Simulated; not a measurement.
# Relaxing a frame of liquid Li2CO3 from 1100 K (120 atoms)

Aim: bring a frame of liquid Li2CO3 from 1100 K (120 atoms) to a nearby minimum of the energy and see what moves.

Calculated with an electronic-structure code; Kohn-Sham DFT, r2SCAN, PAW (set soft_2), plane waves.

### 1. The structure

The cell holds 120 atoms: 20 C, 60 O and 40 Li. Its edges and angles: a = 11.105 Å, b = 11.105 Å, c = 11.105 Å, α = 90.0°, β = 90.0°, γ = 90.0°. 40 Li+, 20 CO3 2- placed at random, at 1.79 g/cm³; overlaps pushed apart, then 10 ps at 1500 K with harmonic planar carbonate ions with charges +1 on C and -1 on O; Joung-Cheatham ions (J. Phys. Chem. B 112, 9020 (2008)); charges of ions scaled by 0.8. Snapshot after 20 ps at 1100 K and fixed volume. The starting density is a measured one.

Before any run, some limits are plain. The network of bonds at the start is that of the classical potential that made the cell. Sampling is at Γ alone, for a cell whose shortest periodic width is 11 Å.

### 2. Single point at the start

The forces at the start show how far the geometry lies from a minimum of this functional.

File input.yaml:

```yaml
crystal:
  lattice:
    - [11.10465, 0.0, 0.0]
    - [0.0, 11.10465, 0.0]
    - [0.0, 0.0, 11.10465]
  atoms:
    - { symbol: C, position: [0.49024, 0.81837, 0.39216] }
    - { symbol: O, position: [0.56152, 0.86711, 0.31916] }
    - { symbol: O, position: [0.41153, 0.89266, 0.42016] }
    - { symbol: O, position: [0.49266, 0.71056, 0.41852] }
    - { symbol: C, position: [0.9336, 0.96586, 0.94675] }
    - { symbol: O, position: [0.88568, 0.00349, 0.85292] }
    - { symbol: O, position: [0.95829, 0.84898, 0.95661] }
    - { symbol: O, position: [0.99205, 0.03371, 0.02771] }
    - { symbol: C, position: [0.66938, 0.49657, 0.46055] }
    - { symbol: O, position: [0.75222, 0.56154, 0.42609] }
    - { symbol: O, position: [0.69535, 0.39066, 0.475] }
    - { symbol: O, position: [0.58342, 0.5349, 0.54257] }
    - { symbol: C, position: [0.24334, 0.58011, 0.35732] }
    - { symbol: O, position: [0.19932, 0.62618, 0.26433] }
    - { symbol: O, position: [0.23168, 0.61488, 0.45954] }
    - { symbol: O, position: [0.30751, 0.4857, 0.34335] }
    - { symbol: C, position: [0.59826, 0.12121, 0.06091] }
    - { symbol: O, position: [0.54774, 0.07326, 0.15438] }
    - { symbol: O, position: [0.53919, 0.13788, 0.96837] }
    - { symbol: O, position: [0.719, 0.11184, 0.06783] }
    - { symbol: C, position: [0.32901, 0.69174, 0.04557] }
    - { symbol: O, position: [0.22423, 0.72987, 0.00724] }
    - { symbol: O, position: [0.4036, 0.76043, 0.10561] }
    - { symbol: O, position: [0.34616, 0.58639, 0.013] }
    - { symbol: C, position: [0.01615, 0.35231, 0.3069] }
    - { symbol: O, position: [0.12179, 0.29783, 0.32051] }
    - { symbol: O, position: [0.99889, 0.46629, 0.32977] }
    - { symbol: O, position: [0.92782, 0.28847, 0.29769] }
    - { symbol: C, position: [0.00072, 0.28707, 0.69289] }
    - { symbol: O, position: [0.95025, 0.37414, 0.64875] }
    - { symbol: O, position: [0.99712, 0.2025, 0.62322] }
    - { symbol: O, position: [0.07597, 0.30777, 0.78165] }
    - { symbol: C, position: [0.63312, 0.39379, 0.77215] }
    - { symbol: O, position: [0.57424, 0.4523, 0.85526] }
    - { symbol: O, position: [0.73824, 0.45048, 0.75264] }
    - { symbol: O, position: [0.59239, 0.30908, 0.71077] }
    - { symbol: C, position: [0.09715, 0.9451, 0.3198] }
    - { symbol: O, position: [0.11389, 0.8812, 0.41654] }
    - { symbol: O, position: [0.1804, 0.91853, 0.2398] }
    - { symbol: O, position: [0.01702, 0.02596, 0.30089] }
    - { symbol: C, position: [0.8681, 0.73246, 0.25891] }
    - { symbol: O, position: [0.76966, 0.71143, 0.20853] }
    - { symbol: O, position: [0.96108, 0.73211, 0.1885] }
    - { symbol: O, position: [0.86945, 0.79902, 0.34601] }
    - { symbol: C, position: [0.57797, 0.84667, 0.78796] }
    - { symbol: O, position: [0.63586, 0.89128, 0.87712] }
    - { symbol: O, position: [0.62094, 0.74271, 0.75353] }
    - { symbol: O, position: [0.50659, 0.89258, 0.7188] }
    - { symbol: C, position: [0.90802, 0.71283, 0.6209] }
    - { symbol: O, position: [0.92255, 0.66411, 0.72189] }
    - { symbol: O, position: [0.96506, 0.66798, 0.52772] }
    - { symbol: O, position: [0.86202, 0.81814, 0.6181] }
    - { symbol: C, position: [0.39512, 0.2151, 0.48563] }
    - { symbol: O, position: [0.39668, 0.18559, 0.3831] }
    - { symbol: O, position: [0.44056, 0.32366, 0.52143] }
    - { symbol: O, position: [0.30853, 0.1827, 0.54198] }
    - { symbol: C, position: [0.19178, 0.91812, 0.72996] }
    - { symbol: O, position: [0.11446, 0.98882, 0.69739] }
    - { symbol: O, position: [0.23989, 0.85053, 0.65672] }
    - { symbol: O, position: [0.26217, 0.93829, 0.81717] }
    - { symbol: C, position: [0.26742, 0.21258, 0.01168] }
    - { symbol: O, position: [0.2746, 0.17052, 0.11186] }
    - { symbol: O, position: [0.29288, 0.31856, 0.99288] }
    - { symbol: O, position: [0.21905, 0.1499, 0.93057] }
    - { symbol: C, position: [0.2986, 0.55626, 0.75213] }
    - { symbol: O, position: [0.3191, 0.45463, 0.72268] }
    - { symbol: O, position: [0.18702, 0.57902, 0.78152] }
    - { symbol: O, position: [0.36796, 0.62735, 0.70942] }
    - { symbol: C, position: [0.75901, 0.0933, 0.51606] }
    - { symbol: O, position: [0.65181, 0.09345, 0.47867] }
    - { symbol: O, position: [0.76826, 0.09993, 0.62938] }
    - { symbol: O, position: [0.85431, 0.05543, 0.46675] }
    - { symbol: C, position: [0.63914, 0.40609, 0.17142] }
    - { symbol: O, position: [0.57697, 0.33093, 0.23088] }
    - { symbol: O, position: [0.57349, 0.48581, 0.13092] }
    - { symbol: O, position: [0.74566, 0.42669, 0.17818] }
    - { symbol: C, position: [0.9404, 0.43795, 0.99623] }
    - { symbol: O, position: [0.02297, 0.46592, 0.0702] }
    [... 36 atom lines left out ...]
    - { symbol: Li, position: [0.40895, 0.31975, 0.70315] }
    - { symbol: Li, position: [0.42249, 0.0053, 0.91177] }
    - { symbol: Li, position: [0.13969, 0.7346, 0.55722] }
    - { symbol: Li, position: [0.9381, 0.00192, 0.6599] }
    - { symbol: Li, position: [0.32033, 0.79168, 0.26841] }
    - { symbol: Li, position: [0.82439, 0.82049, 0.84535] }
kpoints:
  mp_grid: { grid: [1, 1, 1] }
hamiltonian:
  xc: r2scan
scf:
  occupations: { method: fermi_dirac, width: 0.025 }
output:
  forces: true
  stress: true
  populations: true
  dos:
    method: { smearing: { sigma: 0.1 } }
    de: 0.1
    projected: { site_lists: { C: [C], Li: [Li], O: [O] } }
  eigenvalues: true
```

The run is started by

```bash
> dft run input.yaml --threads 4 --pin off --max-ram 8192MiB --backend cpu --events-out ev --progress --plain --runs-dir out
```

Numbers of over 12 decimals in the logs are rounded to 6 here.

The program printed:

```text
Engine: dft, x86_64-unknown-linux-gnu
Pseudopotentials: kind: paw
Pseudopotential: C, paw, valence charge 4, recommended cutoff 500 eV (meta_gga), C.paw
Pseudopotential: O, paw, valence charge 6, recommended cutoff 500 eV (meta_gga), O.paw
Pseudopotential: Li, paw, valence charge 3, recommended cutoff 500 eV (meta_gga), Li.paw
Functional definition: r2SCAN
  parameter k0 = 0.174
  parameter k1 = 0.065
  parameter a1 = 4.9479
  exchange = r2scan_x(k0 = k0, k1 = k1, a1 = a1)
  correlation = r2scan_c
Crystal: 120 atoms, lattice volume = 1369.350 Å³
Basis set: ecut = 500 eV, 34697 PW (Γ), exchange–correlation on 324×324×324 points (64 copies of the dense FFT grid, shifted against one another)
Bands: 400, of which v1, the nominal top of the filled ones, is band 280 counted from 1 (279 counted from 0)
Symmetry: 1 space group operations
Space group: P1 (ITA 1), of the structure as read, at distance tolerance 1.1e-4 Å
k-points: 1
Non-local potential: C, projectors of the file, l = 0: 2, l = 1: 2, l = 2: 1
Non-local potential: O, projectors of the file, l = 0: 2, l = 1: 2, l = 2: 1
Non-local potential: Li, projectors of the file, l = 0: 3, l = 1: 2, l = 2: 1
PAW form: soft (Blöchl's): semilocal exchange-correlation on the pseudo side does not see the compensation charge
PAW frozen core: C, regenerated for the run's functional (the file was generated under x = pbe(κ = 0.804, μ = 0.219515), c = pbe(β = 0.066725))
PAW frozen core: O, regenerated for the run's functional (the file was generated under x = pbe(κ = 0.804, μ = 0.219515), c = pbe(β = 0.066725))
PAW one-centre angular grid: C, 302 points (default); XC on 239 of its mesh's 2573 points in the sphere
PAW one-centre angular grid: O, 302 points (default); XC on 160 Gauss nodes
PAW one-centre angular grid: Li, 302 points (default); XC on 327 of its mesh's 2665 points in the sphere
Initial density: superposition of atomic densities (neutral atoms: chi_scale 0, normalization atom), corrected by the library's trained network
Initial wavefunctions: pseudopotential atomic-orbital guess
Functional: x = r2scan, c = r2scan; τ floored in thin density (d = 2e-4 eV/Å³)
SCF iter   1: F=—  HF=-47400.141854 eV  |F-HF|=—  |Δ(HF+E_count)|=         —  Δρ=9.27e-3  dr2=1.09e0  dr2_τ=1.22e1  ethr=1.77e-3  ⟨swp⟩=6.0  Hψ=1713  notcnv=0  defer=50
preconditioner: auto → Resta (q_TF=auto, 2.351 Å⁻¹)  ε∞=2.7  [insulator: Δε(μ)=3.790 eV  Ē_g=16.103 eV  σ=0.025 eV  W_gap=1.00  n_scr=304 (ndim 8)  ℏωp=21.0 eV  f_vac=0.168  D(μ)=0.00/eV (n_scr^D=0)  ε∞_Penn≈2.7]
SCF iter   2: F=—  HF=-47402.231199 eV  |F-HF|=—  |Δ(HF+E_count)|=    2.09e0  Δρ=4.46e-3  dr2=1.26e-1  dr2_τ=3.88e-2  ethr=1.95e-4  ⟨swp⟩=2.0  Hψ=705  notcnv=0  defer=115
SCF iter   3: F=—  HF=-47402.219513 eV  |F-HF|=—  |Δ(HF+E_count)|=   1.17e-2  Δρ=1.64e-3  dr2=2.95e-2  dr2_τ=2.52e-3  ethr=2.26e-5  ⟨swp⟩=3.0  Hψ=474  notcnv=0  defer=115
SCF iter   4: F=—  HF=-47402.215953 eV  |F-HF|=—  |Δ(HF+E_count)|=   3.56e-3  Δρ=4.86e-4  dr2=3.52e-3  dr2_τ=4.79e-4  ethr=5.27e-6  ⟨swp⟩=2.0  Hψ=472  notcnv=0  defer=115
SCF iter   5: F=—  HF=-47402.215971 eV  |F-HF|=—  |Δ(HF+E_count)|=   1.78e-5  Δρ=2.34e-4  dr2=7.38e-4  dr2_τ=9.76e-5  ethr=6.29e-7  ⟨swp⟩=2.0  Hψ=522  notcnv=0  defer=115
SCF iter   6: F=—  HF=-47402.216011 eV  |F-HF|=—  |Δ(HF+E_count)|=   4.07e-5  Δρ=7.29e-5  dr2=8.26e-5  dr2_τ=7.29e-6  ethr=1.32e-7  ⟨swp⟩=2.0  Hψ=522  notcnv=0  defer=115
SCF iter   7: F=—  HF=-47402.219399 eV  |F-HF|=—  |Δ(HF+E_count)|=   3.39e-3  Δρ=3.99e-5  dr2=1.76e-5  dr2_τ=2.47e-6  ethr=1.47e-8  ⟨swp⟩=2.0  Hψ=679  notcnv=0  defer=115
SCF iter   8: F=—  HF=-47402.219399 eV  |F-HF|=—  |Δ(HF+E_count)|=   2.99e-7  Δρ=9.33e-6  dr2=1.29e-6  dr2_τ=1.52e-7  ethr=3.14e-9  ⟨swp⟩=2.0  Hψ=524  notcnv=0  defer=115
SCF iter   9: F=—  HF=-47402.219400 eV  |F-HF|=—  |Δ(HF+E_count)|=   1.22e-6  Δρ=4.30e-6  dr2=2.25e-7  dr2_τ=2.86e-8  ethr=2.31e-10  ⟨swp⟩=2.0  Hψ=511  notcnv=0  defer=115
SCF iter  10: F=-47402.219400 eV  HF=-47402.219400 eV  |F-HF|=1.31e-8  |Δ(HF+E_count)|=   9.27e-8  Δρ=2.30e-6  dr2=6.25e-8  dr2_τ=9.93e-9  ethr=1.79e-11  ⟨swp⟩=16.0  Hψ=2458  notcnv=0
SCF 1 converged in 10 iterations: F = -47402.219400 eV  dr2 = 6.25e-8
  greatest PAW one-centre occupation: 0.999 electrons in one spin orbital (limit 2), on the Li atom at site 95 (counted from 0), in its partial waves of l = 0
SCF converged after 10 iterations
Free energy (F): -47402.219400 eV
Harris-Foulkes:  -47402.219400 eV  (|F-HF|=1.31e-8)
Internal energy: -47402.219400 eV  (E = F + TS)
E sigma→0 (E₀):  -47402.219400 eV
Fermi energy:    3.835611 eV
--- Per-component energies (eV) ---
  E_band       = -6753.415320
  E_kinetic    = 13388.987833
  E_local      = -41885.677237  (includes V_loc(G=0)·N_el)
  E_nonlocal   = 2084.919335
  E_hartree    = 15216.196856
  E_xc         = -5762.464866
  E_vxc        = -8289.160858  (∫ρ·V_xc dr)
  E_paw        = -12528.232799  (= ΣΔE_a)
  E_vpaw       = -3040.053351  (= ΣTr[D̂ρ^β])
  E_aug_tail   = 0.058951  (compensation charges beyond the density's cutoff)
  E_vtau       = 555.129906  (kinetic-family band-sum trace: ∫τ·v_τ [+ j·A + Jᵃ·Aᵃ] dr)
  E_ewald      = -17913.595543
  E_core_change = -2.411930  (= ΣΔE_core)
  E_smearing   = -0.000000  (= −TS)
  E_closure    = -0.000000  (closes the sum)
  Σ components = -47402.219400   (vs F -47402.219400, Δ=0.00e0)
--- Forces (eV/Å), atoms counted from 1 ---
  atom   1  C      0.02981522     0.49964190    -1.33272109
  atom   2  O      4.69346464     0.34779455    -3.21453816
  atom   3  O     -4.64834507     1.85010439     2.81858166
  atom   4  O      0.10453643    -1.75966470     0.85638420
  atom   5  C      4.25091750    -1.96438518     1.49529453
  atom   6  O     -1.50212523     1.56380531    -0.59567003
  atom   7  O     -1.13301889     1.34166418     0.09348829
  atom   8  O     -1.54769150    -0.28524225    -0.93693352
  atom   9  C     -3.49166483     1.40704822     8.31748845
  atom  10  O      1.54910572     4.09276035    -2.27876277
  atom  11  O      0.93802668    -5.88656780    -1.53686819
  atom  12  O      0.85179076     0.32820774    -2.97214137
  atom  13  C      1.75288924    -2.45161989    -1.39149450
  atom  14  O     -1.59991982     1.84606717    -2.13676564
[...]
atom 119  Li    -0.98407732    -0.07714130    -0.24242191
  atom 120  Li    -0.46792312    -0.75112619    -0.70955014
  max |Σ_I F_I| component: 1.71e-4 eV/Å
--- Stress (GPa, compression-positive) ---
        2.608746      -1.337348      -0.855902
       -1.337340       6.096372      -0.618662
       -0.855911      -0.618670       4.201523
  P = ⅓ Tr σ = 4.3022 GPa (43.022 kbar)
--- Band table (eV) ---
  k-point 0: bands = ["-45.1220", "-44.9972", "-44.9004", "-44.8425", [... 384 levels ...], "13.6502", "13.6764", "13.7735", "13.8317", "13.8574", "13.8754", "13.9332", "13.9951", "14.0128", "14.0796", "14.1486", "14.1783"]
--- Löwdin populations: 120 sites ---
  site symbol       q [e]
     0      C      3.3357
     1      O      6.7134
     2      O      6.6764
[...]
119     Li      2.2142
  spilling = 0.009964 (of n_electrons = 560.000000)
```

Wall time 29 s (4 threads of Intel Xeon Platinum 8488C (Sapphire Rapids), shared host); peak memory 3.7 GiB; 1.8 min of CPU time.

Numbers from this run:

```yaml
free_energy: -47402.2194 eV
free_energy_per_atom: -395.0185 eV/atom
scf_cycles: 10
pressure: 4.302 GPa
r_m_s_force_component: 2.178 eV/Å
longest_force: 9.466 eV/Å
fermi_energy: 3.836 eV
spacing_of_highest_filled_and_lowest_empty_level: 3.431 eV
spilling_of_the_projection: 0.009964
```

The r.m.s. force component of 2.2 eV/Å and the pressure of 4.3 GPa set the starting point.

Length of the force by element:

```tsv
element	coordination	atoms	mean length of the force (eV/Å)	spread	least	most
C	all	20	4.69	2.00	1.13	9.13
Li	all	40	0.645	0.257	0.147	1.29
O	all	60	3.75	2.33	0.384	9.47
```

[end of part 1 of 3]

[Logs are printed without paths, hosts, clocks, repeated set-up lines and the standing remarks that a program may print on its own settings, such as how far it seeks lower states.]

[Hosts, paths, dates, database ids (printed as entryN), source tags and the programs' standing remarks are cut or masked in the printed files.]
